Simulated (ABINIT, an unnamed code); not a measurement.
# NaTaO3 (P4/mbm): G0W0 on several meshes in ABINIT

Wanted: mesh dependence and cost of G0W0 for NaTaO3 (P4/mbm).

Method: LDA and many-body steps on it, plane waves, in ABINIT 10.8.3.

### Step 1. Set-up

It takes space group P4/mbm (No. 127, tetragonal). Conventional cell: a = 5.550 Å, b = 5.550 Å, c = 3.933 Å, α = 90.00°, β = 90.00°, γ = 90.00°. Na has 12 O at 2.65 to 2.91 Å nearest. Nearest to Ta lie 6 O at 1.97 Å. Nearest to O lie 2 Ta at 1.97 Å and 4 Na at 2.78 Å. Nearest to O lie 2 Ta at 1.97 Å and 4 Na at 2.65 to 2.91 Å. Farther neighbours and most contacts between anions are not listed.

The cell and positions come from the Crystallography Open Database and are kept as given unless a step says otherwise. Spin-orbit coupling is left out unless a step names it.

### Step 2. Empty states on the mesh, 2×2×4 mesh, 441 bands

This step: ABINIT 10.8.3; DFT, LDA, plane waves, norm-conserving pseudopotentials.

The sums over transitions need many empty states on a uniform mesh; this step solves for them.

Contents of run.abi:

```
acell 3*1.0 Angstrom
rprim 
  5.550300000000 0.000000000000 0.000000000000
  0.000000000000 5.550300000000 0.000000000000
  0.000000000000 0.000000000000 3.933500000000
ntypat 3
znucl 11 73 8
natom 10
typat 1 1 2 2 3 3 3 3 3 3
xred 
  0.000000000000 0.500000000000 0.500000000000
  0.500000000000 0.000000000000 0.500000000000
  0.000000000000 0.000000000000 0.000000000000
  0.500000000000 0.500000000000 0.000000000000
  0.000000000000 0.000000000000 0.500000000000
  0.500000000000 0.500000000000 0.500000000000
  0.274100000000 0.774100000000 0.000000000000
  0.225900000000 0.274100000000 0.000000000000
  0.725900000000 0.225900000000 0.000000000000
  0.774100000000 0.725900000000 0.000000000000
pp_dirpath "pseudos"
pseudos "Na.upf, Ta.upf, O.upf"
ecut 38
ngkpt 2 2 4
nshiftk 1
shiftk 0 0 0
kptopt 1
chksymbreak 0
iscf -2
irdden 1
istwfk *1
nband 441
nbdbuf 40
tolwfr 1e-09
nstep 60
prtvol 0
indata_prefix "in"
outdata_prefix "out"
tmpdata_prefix "tmp"
```

Started as:

```bash
> OMP_NUM_THREADS=1 mpirun -n 4 abinit run.abi > log
```

Numbers of over 12 decimals in the logs are rounded to 6 here.

Output:

```text
.Version 10.8.3 of ABINIT. v10.8.2 released Aug 2026.

 Symmetries : space group P4/m b m (#127); Bravais tP (primitive tetrag.)
[... echo of the input left out ...]
== DATASET  1 ==================================================================
-   mpi_nproc: 4, omp_nthreads: 1 (-1 if OMP is not activated)

--- !DatasetInfo
iteration_state: {dtset: 1, }
dimensions: {natom: 10, nkpt: 9, mband: 441, nsppol: 1, nspinor: 1, nspden: 1, mpw: 9180, }
cutoff_energies: {ecut:  38.0, pawecutdg:  -1.0, }
[...]
4.45218    4.45856    4.45858    4.46525    4.47468    4.48692    4.48715    4.49555
   4.49984    4.50172    4.50274    4.50346    4.52664    4.52814    4.55091    4.55433
   4.55597
 prteigrs : prtvol=0 or 1, do not print more k-points.

== END DATASET(S) ==============================================================
================================================================================

 -outvars: echo values of variables after computation  --------
            nband         441
             nkpt           9
          spgroup         127
 [... the other variables as echoed above ...]

 Calculation completed.
```

Run time: 17 min. Hardware: 4 MPI ranks of Arm Neoverse V1, shared host; peak memory 0.91 GiB; 68 min of CPU time.

This step gave:

| Item | Value |
| --- | --- |
| gap | 2.260 eV |
| k of the valence top | 0, 0, 0.5 |
| k of the conduction bottom | 0, 0, 0 |
| least direct gap | 2.415 eV |
| k points computed | 9 |
| lowest point of the top converged band, above the valence top | 110.8197 eV |

On this mesh the gap is 2.260 eV.

The density comes from a self-consistent run that is not shown.

### Step 3. Screening, 2×2×4 mesh, 187 bands, screening to 141.5 eV

The RPA dielectric matrix is built and inverted for each q.

This step: RPA screening on LDA, plane waves, norm-conserving pseudopotentials.

run.abi: that of step 2 with these lines changed.

```diff
@@ -28,10 +28,11 @@
 chksymbreak 0
-iscf -2
-irdden 1
 istwfk *1
-nband 441
-nbdbuf 40
-tolwfr 1e-09
-nstep 60
-prtvol 0
+occopt 1
+irdwfk 1
+optdriver 3
+nband 187
+ecuteps 5.2
+inclvkb 2
+awtr 1
+symchi 1
 indata_prefix "in"
```

Output:

```text
.Version 10.8.3 of ABINIT. v10.8.2 released Aug 2026.

 Symmetries : space group P4/m b m (#127); Bravais tP (primitive tetrag.)
[... echo of the input left out ...]
== DATASET  1 ==================================================================
-   mpi_nproc: 4, omp_nthreads: 1 (-1 if OMP is not activated)

--- !DatasetInfo
iteration_state: {dtset: 1, }
dimensions: {natom: 10, nkpt: 9, mband: 187, nsppol: 1, nspinor: 1, nspden: 1, mpw: 9180, }
cutoff_energies: {ecut:  38.0, pawecutdg:  -1.0, }
electrons: {nelect:   8.00000000E+01, charge:   0.00000000E+00, occopt:   1.00000000E+00, tsmear:   1.00000000E-02, }

 SCREENING: Calculation of the susceptibility and dielectric matrices

 Based on a program developped by R.W. Godby, V. Olevano, G. Onida, and L. Reining.
 Incorporated in ABINIT by V. Olevano, G.-M. Rignanese, and M. Torrent.
.Using double precision arithmetic ; gwpc =  8

[... cell and pseudopotentials left out ...]
--------------------------------------------------------------------------------

 ==== K-mesh for the wavefunctions ====
 Number of points in the irreducible wedge :     9
[... list of points left out ...]
 Together with 16 symmetry operations and time-reversal symmetry
 yields    16 points in the full Brillouin Zone.

 ==== Q-mesh for the screening function ====
 Number of points in the irreducible wedge :     9
[... list of points left out ...]
 Together with 16 symmetry operations and time-reversal symmetry
 yields    16 points in the full Brillouin Zone.

 setmesh: FFT mesh size selected  =    40x   40x   30
          total number of points  =        48000

 vcoul_init : cutoff-mode = AUXILIARY_FUNCTION
 q-points for optical limit:   1
     1)      0.000010    0.000020    0.000030

- screening: taking advantage of time-reversal symmetry
- Maximum band index for partially occupied states nbvw = 40
- Remaining bands to be divided among processors   nbcw = 147
- Number of bands treated by each node ~36

 Number of electrons calculated from density =   80.0000; Expected =   80.0000
 average of density, n =  0.097832
 r_s =    1.3463
 omega_plasma =   30.1715 [eV]

 calculating chi0 at frequencies [eV] :
  1    0.000000E+00    0.000000E+00
  2    0.000000E+00    3.017146E+01

--------------------------------------------------------------------------------
  q-point number  1        q = ( 0.000000, 0.000000, 0.000000) [r.l.u.]
--------------------------------------------------------------------------------
[... chi0 elements left out ...]
 For q-point:  0.000010 0.000020 0.000030
  dielectric constant =   5.6479
  dielectric constant without local fields =   5.9486

  Average fulfillment of the sum rule on Im[epsilon] for q-point    1 :     58.16  [%]
[... wings left out ...]
  q-point number  2        q = ( 0.500000, 0.000000, 0.000000) [r.l.u.]
--------------------------------------------------------------------------------
[... chi0 elements left out ...]
  Average fulfillment of the sum rule on Im[epsilon] for q-point    2 :     65.17  [%]

 [... 7 further q-points ...]
```

Run time: 5.1 min. Hardware: 4 MPI ranks; peak memory 3.4 GiB; 21 min of CPU time.

Numbers from this step:

| Property | Result |
| --- | --- |
| ε∞ with local fields, on this mesh, along the program's q direction | 5.648 |
| the same without local fields | 5.949 |
| plasma frequency | 30.17 eV |
| plane waves in the screening matrix | 479 |

Local fields lower ε∞ by 5 %. On a Γ-centred mesh this coarse the value itself is usually too large, while a short band sum pulls it down.

### Step 4. 2×2×4

The self-energy is evaluated for the states that the input lists, and the levels follow from it, in one-shot runs by the linearised quasiparticle equation.

This step: G0W0 on LDA, plane waves, norm-conserving pseudopotentials.

run.abi: that of step 3 with these lines changed.

```diff
@@ -31,8 +31,17 @@
 irdwfk 1
-optdriver 3
+optdriver 4
 nband 187
+gwcalctyp 0
+ecutsigx 38
+symsigma 1
+nkptgw 2
+kptgw 
+  0.0000000000 0.0000000000 0.5000000000
+  0.0000000000 0.0000000000 0.0000000000
+bdgw 
+  39 43
+  38 42
 ecuteps 5.2
-inclvkb 2
-awtr 1
-symchi 1
+irdscr 1
+ppmodel 1
 indata_prefix "in"
```

Output:

```text
.Version 10.8.3 of ABINIT. v10.8.2 released Aug 2026.

 Symmetries : space group P4/m b m (#127); Bravais tP (primitive tetrag.)
[... echo of the input left out ...]
== DATASET  1 ==================================================================
-   mpi_nproc: 4, omp_nthreads: 1 (-1 if OMP is not activated)

--- !DatasetInfo
iteration_state: {dtset: 1, }
dimensions: {natom: 10, nkpt: 9, mband: 187, nsppol: 1, nspinor: 1, nspden: 1, mpw: 9180, }
cutoff_energies: {ecut:  38.0, pawecutdg:  -1.0, }
electrons: {nelect:   8.00000000E+01, charge:   0.00000000E+00, occopt:   1.00000000E+00, tsmear:   1.00000000E-02, }

 SIGMA: Calculation of the GW corrections

 Based on a program developped by R.W. Godby, V. Olevano, G. Onida, and L. Reining.
 Incorporated in ABINIT by V. Olevano, G.-M. Rignanese, and M. Torrent.
.Using double precision arithmetic ; gwpc =  8

[... cell and pseudopotentials left out ...]
--------------------------------------------------------------------------------

 ==== K-mesh for the wavefunctions ====
 Number of points in the irreducible wedge :     9
[... list of points left out ...]
 Together with 16 symmetry operations and time-reversal symmetry
 yields    16 points in the full Brillouin Zone.

 ==== Q-mesh for screening function ====
 Number of points in the irreducible wedge :     9
[... list of points left out ...]
 Together with 16 symmetry operations and time-reversal symmetry
 yields    16 points in the full Brillouin Zone.

 vcoul_init : cutoff-mode = AUXILIARY_FUNCTION
 q-points for optical limit:   1
     1)      0.000010    0.000020    0.000030
 setmesh: FFT mesh size selected  =    60x   60x   45
          total number of points  =       162000

 Number of electrons calculated from density =   80.0000; Expected =   80.0000
 average of density, n =  0.097832
 r_s =    1.3463
 omega_plasma =   30.1715 [eV]

 === KS Band Gaps ===
  >>>> For spin  1
   Minimum direct gap =   2.4150 [eV], located at k-point      :   0.0000  0.0000  0.0000
   Fundamental gap    =   2.2606 [eV], Top of valence bands at :   0.0000  0.0000  0.5000
                                       Bottom of conduction at :   0.0000  0.0000  0.0000
 SIGMA fundamental parameters:
 PLASMON POLE MODEL  1
 number of plane-waves for SigmaX                 9125
 number of plane-waves for SigmaC and W            479
 number of plane-waves for wavefunctions          9125
 number of bands                                   187
 number of independent spin polarizations            1
 number of spinorial components                      1
 number of k-points in IBZ                           9
 number of q-points in IBZ                           9
 number of symmetry operations                      16
 number of k-points in BZ                           16
 number of q-points in BZ                           16
 number of frequencies for dSigma/dE                 9
 frequency step for dSigma/dE [eV]                0.25
 number of omega for Sigma on real axis              0
 max omega for Sigma on real axis  [eV]           0.00
 zcut for avoiding poles [eV]                     0.10

 EPSILON^-1 parameters (SCR file):
 dimension of the eps^-1 matrix on file            479
 dimension of the eps^-1 matrix used               479
 number of plane-waves for wavefunctions          9125
 number of bands                                   187
 number of q-points in IBZ                           9
 number of frequencies                               2
 number of real frequencies                          1
 number of imag frequencies                          1

 matrix elements of self-energy operator (all in [eV])

 Perturbative Calculation

--- !SelfEnergy_ee
iteration_state: {dtset: 1, }
kpoint     : [   0.000,    0.000,    0.500, ]
spin       : 1
KS_gap     :    2.430
QP_gap     :    4.225
Delta_QP_KS:    1.796
data: !SigmaeeData |
     Band     E0 <VxcDFT>   SigX SigC(E0)      Z dSigC/dE  Sig(E)    E-E0       E
       39   4.009 -20.000 -25.023   4.848   0.772  -0.295 -20.135  -0.136   3.874
       40   4.009 -20.000 -25.023   4.848   0.772  -0.295 -20.135  -0.136   3.874
       41   6.439 -15.297  -9.155  -4.134   0.827  -0.210 -13.638   1.660   8.099
       42   9.220 -18.018 -11.819  -3.998   0.811  -0.234 -16.234   1.785  11.005
       43   9.220 -18.018 -11.819  -3.998   0.811  -0.234 -16.234   1.785  11.005

--- !SelfEnergy_ee
iteration_state: {dtset: 1, }
kpoint     : [   0.000,    0.000,    0.000, ]
spin       : 1
KS_gap     :    2.415
QP_gap     :    4.199
Delta_QP_KS:    1.784
data: !SigmaeeData |
     Band     E0 <VxcDFT>   SigX SigC(E0)      Z dSigC/dE  Sig(E)    E-E0       E
       38   3.268 -20.305 -25.441   4.831   0.780  -0.281 -20.543  -0.238   3.030
       39   3.268 -20.305 -25.441   4.831   0.780  -0.281 -20.543  -0.238   3.030
       40   3.855 -19.762 -24.951   4.928   0.773  -0.294 -19.963  -0.201   3.654
       41   6.270 -15.117  -9.309  -3.899   0.829  -0.206 -13.535   1.583   7.853
       42   6.270 -15.117  -9.309  -3.899   0.829  -0.206 -13.535   1.583   7.853

== END DATASET(S) ==============================================================
================================================================================

 -outvars: echo values of variables after computation  --------
           etotal      0.0000000000E+00
            nband         187
             nkpt           9
          spgroup         127
 [... the other variables as echoed above ...]

 Calculation completed.
```

Elapsed: 51 s, on 4 MPI ranks; peak memory 2.4 GiB.

Numbers from this step:

* G0W0 gap on the points computed: 3.979 eV
* starting gap on the mesh: 2.260 eV
* k of the valence top: 0, 0, 0.5
* k of the conduction bottom: 0, 0, 0
* Z at the valence top: 0.772
* Z at the conduction bottom: 0.829
* least direct G0W0 gap on the computed points: 4.199 eV

The gap on the mesh goes from 2.26 eV to 3.98 eV, a correction of +1.72 eV.

### Step 5. Empty states on the mesh, 2×2×2 mesh, 205 bands

This step: DFT, LDA, plane waves, norm-conserving pseudopotentials.

run.abi: that of step 4 with these lines changed.

```diff
@@ -23,3 +23,3 @@
 ecut 38
-ngkpt 2 2 4
+ngkpt 2 2 2
 nshiftk 1
@@ -28,20 +28,10 @@
 chksymbreak 0
+iscf -2
+irdden 1
 istwfk *1
-occopt 1
-irdwfk 1
-optdriver 4
-nband 187
-gwcalctyp 0
-ecutsigx 38
-symsigma 1
-nkptgw 2
-kptgw 
-  0.0000000000 0.0000000000 0.5000000000
-  0.0000000000 0.0000000000 0.0000000000
-bdgw 
-  39 43
-  38 42
-ecuteps 5.2
-irdscr 1
-ppmodel 1
+nband 205
+nbdbuf 18
+tolwfr 1e-09
+nstep 60
+prtvol 0
 indata_prefix "in"
```

Output:

```text
.Version 10.8.3 of ABINIT. v10.8.2 released Aug 2026.

 Symmetries : space group P4/m b m (#127); Bravais tP (primitive tetrag.)
[... echo of the input left out ...]
== DATASET  1 ==================================================================
-   mpi_nproc: 4, omp_nthreads: 1 (-1 if OMP is not activated)

--- !DatasetInfo
iteration_state: {dtset: 1, }
dimensions: {natom: 10, nkpt: 6, mband: 205, nsppol: 1, nspinor: 1, nspden: 1, mpw: 9180, }
cutoff_energies: {ecut:  38.0, pawecutdg:  -1.0, }
[...]
2.25584    2.26157    2.28716    2.32138    2.33355    2.34143    2.34143    2.35743
   2.37647    2.37647    2.43347    2.47516    2.48086    2.48100    2.48707    2.52392
   2.52971    2.53057    2.53372    2.53815    2.54224
 prteigrs : prtvol=0 or 1, do not print more k-points.

== END DATASET(S) ==============================================================
================================================================================

 -outvars: echo values of variables after computation  --------
            nband         205
             nkpt           6
          spgroup         127
 [... the other variables as echoed above ...]

 Calculation completed.
```

Run time: 3.1 min. Hardware: 4 MPI ranks; peak memory 0.54 GiB.

Numbers from this step:

- gap: 2.260 eV
- k of the valence top: 0, 0, 0.5
- k of the conduction bottom: 0, 0, 0
- least direct gap: 2.415 eV
- k points computed: 6
- lowest point of the top converged band, above the valence top: 58.2272 eV

On this mesh the gap is 2.260 eV.

### Step 6. Screening, 2×2×2 mesh, 187 bands, screening to 141.5 eV

This step: RPA screening on LDA, plane waves, norm-conserving pseudopotentials.

run.abi: that of step 5 with these lines changed.

```diff
@@ -28,10 +28,11 @@
 chksymbreak 0
-iscf -2
-irdden 1
 istwfk *1
-nband 205
-nbdbuf 18
-tolwfr 1e-09
-nstep 60
-prtvol 0
+occopt 1
+irdwfk 1
+optdriver 3
+nband 187
+ecuteps 5.2
+inclvkb 2
+awtr 1
+symchi 1
 indata_prefix "in"
```

Output:

```text
.Version 10.8.3 of ABINIT. v10.8.2 released Aug 2026.

 Symmetries : space group P4/m b m (#127); Bravais tP (primitive tetrag.)
[... echo of the input left out ...]
== DATASET  1 ==================================================================
-   mpi_nproc: 4, omp_nthreads: 1 (-1 if OMP is not activated)

--- !DatasetInfo
iteration_state: {dtset: 1, }
dimensions: {natom: 10, nkpt: 6, mband: 187, nsppol: 1, nspinor: 1, nspden: 1, mpw: 9180, }
cutoff_energies: {ecut:  38.0, pawecutdg:  -1.0, }
electrons: {nelect:   8.00000000E+01, charge:   0.00000000E+00, occopt:   1.00000000E+00, tsmear:   1.00000000E-02, }

 SCREENING: Calculation of the susceptibility and dielectric matrices

 Based on a program developped by R.W. Godby, V. Olevano, G. Onida, and L. Reining.
 Incorporated in ABINIT by V. Olevano, G.-M. Rignanese, and M. Torrent.
.Using double precision arithmetic ; gwpc =  8

[... cell and pseudopotentials left out ...]
--------------------------------------------------------------------------------

 ==== K-mesh for the wavefunctions ====
 Number of points in the irreducible wedge :     6
[... list of points left out ...]
 Together with 16 symmetry operations and time-reversal symmetry
 yields     8 points in the full Brillouin Zone.

 ==== Q-mesh for the screening function ====
 Number of points in the irreducible wedge :     6
[... list of points left out ...]
 Together with 16 symmetry operations and time-reversal symmetry
 yields     8 points in the full Brillouin Zone.

 setmesh: FFT mesh size selected  =    40x   40x   30
          total number of points  =        48000

 vcoul_init : cutoff-mode = AUXILIARY_FUNCTION
 q-points for optical limit:   1
     1)      0.000010    0.000020    0.000030

- screening: taking advantage of time-reversal symmetry
- Maximum band index for partially occupied states nbvw = 40
- Remaining bands to be divided among processors   nbcw = 147
- Number of bands treated by each node ~36

 Number of electrons calculated from density =   80.0000; Expected =   80.0000
 average of density, n =  0.097832
 r_s =    1.3463
 omega_plasma =   30.1715 [eV]

 calculating chi0 at frequencies [eV] :
  1    0.000000E+00    0.000000E+00
  2    0.000000E+00    3.017146E+01

--------------------------------------------------------------------------------
  q-point number  1        q = ( 0.000000, 0.000000, 0.000000) [r.l.u.]
--------------------------------------------------------------------------------
[... chi0 elements left out ...]
 For q-point:  0.000010 0.000020 0.000030
  dielectric constant =   6.9280
  dielectric constant without local fields =   7.3122

  Average fulfillment of the sum rule on Im[epsilon] for q-point    1 :     58.16  [%]
[... wings left out ...]
  q-point number  2        q = ( 0.500000, 0.000000, 0.000000) [r.l.u.]
--------------------------------------------------------------------------------
[... chi0 elements left out ...]
  Average fulfillment of the sum rule on Im[epsilon] for q-point    2 :     65.15  [%]

 [... 4 further q-points ...]
```

Wall time 2.7 min (4 MPI ranks); peak memory 2.6 GiB.

This step gave:

```yaml
eps_infinity_with_local_fields_on_this_mesh_along_the_program_s_q_direction: 6.928
the_same_without_local_fields: 7.312
plasma_frequency: 30.17 eV
plane_waves_in_the_screening_matrix: 479
```

(Part 1 of 2 ends here.)

[Paths, hosts, dates, memory and timing lines, banners, echoed tables and standing remarks are left out of the program output.]

[Logs are printed without paths, hosts, clocks, repeated set-up lines and the standing remarks that a program may print on its own settings, such as how far it seeks lower states.]

[Runs of the session that timed out or met a known fault of the program may be left out.]

[Hosts, paths, dates, database ids (printed as entryN), source tags and the programs' standing remarks are cut or masked in the printed files.]

[G0W0 gaps are taken among the corrected bands and points alone; a level outside them can change the order at an edge.]

[Where the unnamed code stands beside ABINIT at settings called matched, ABINIT's density can come from a denser mesh and the files from another edition; pairs whose starting gaps differed by over 0.03 eV were left out, so agreement reads better than it is.]
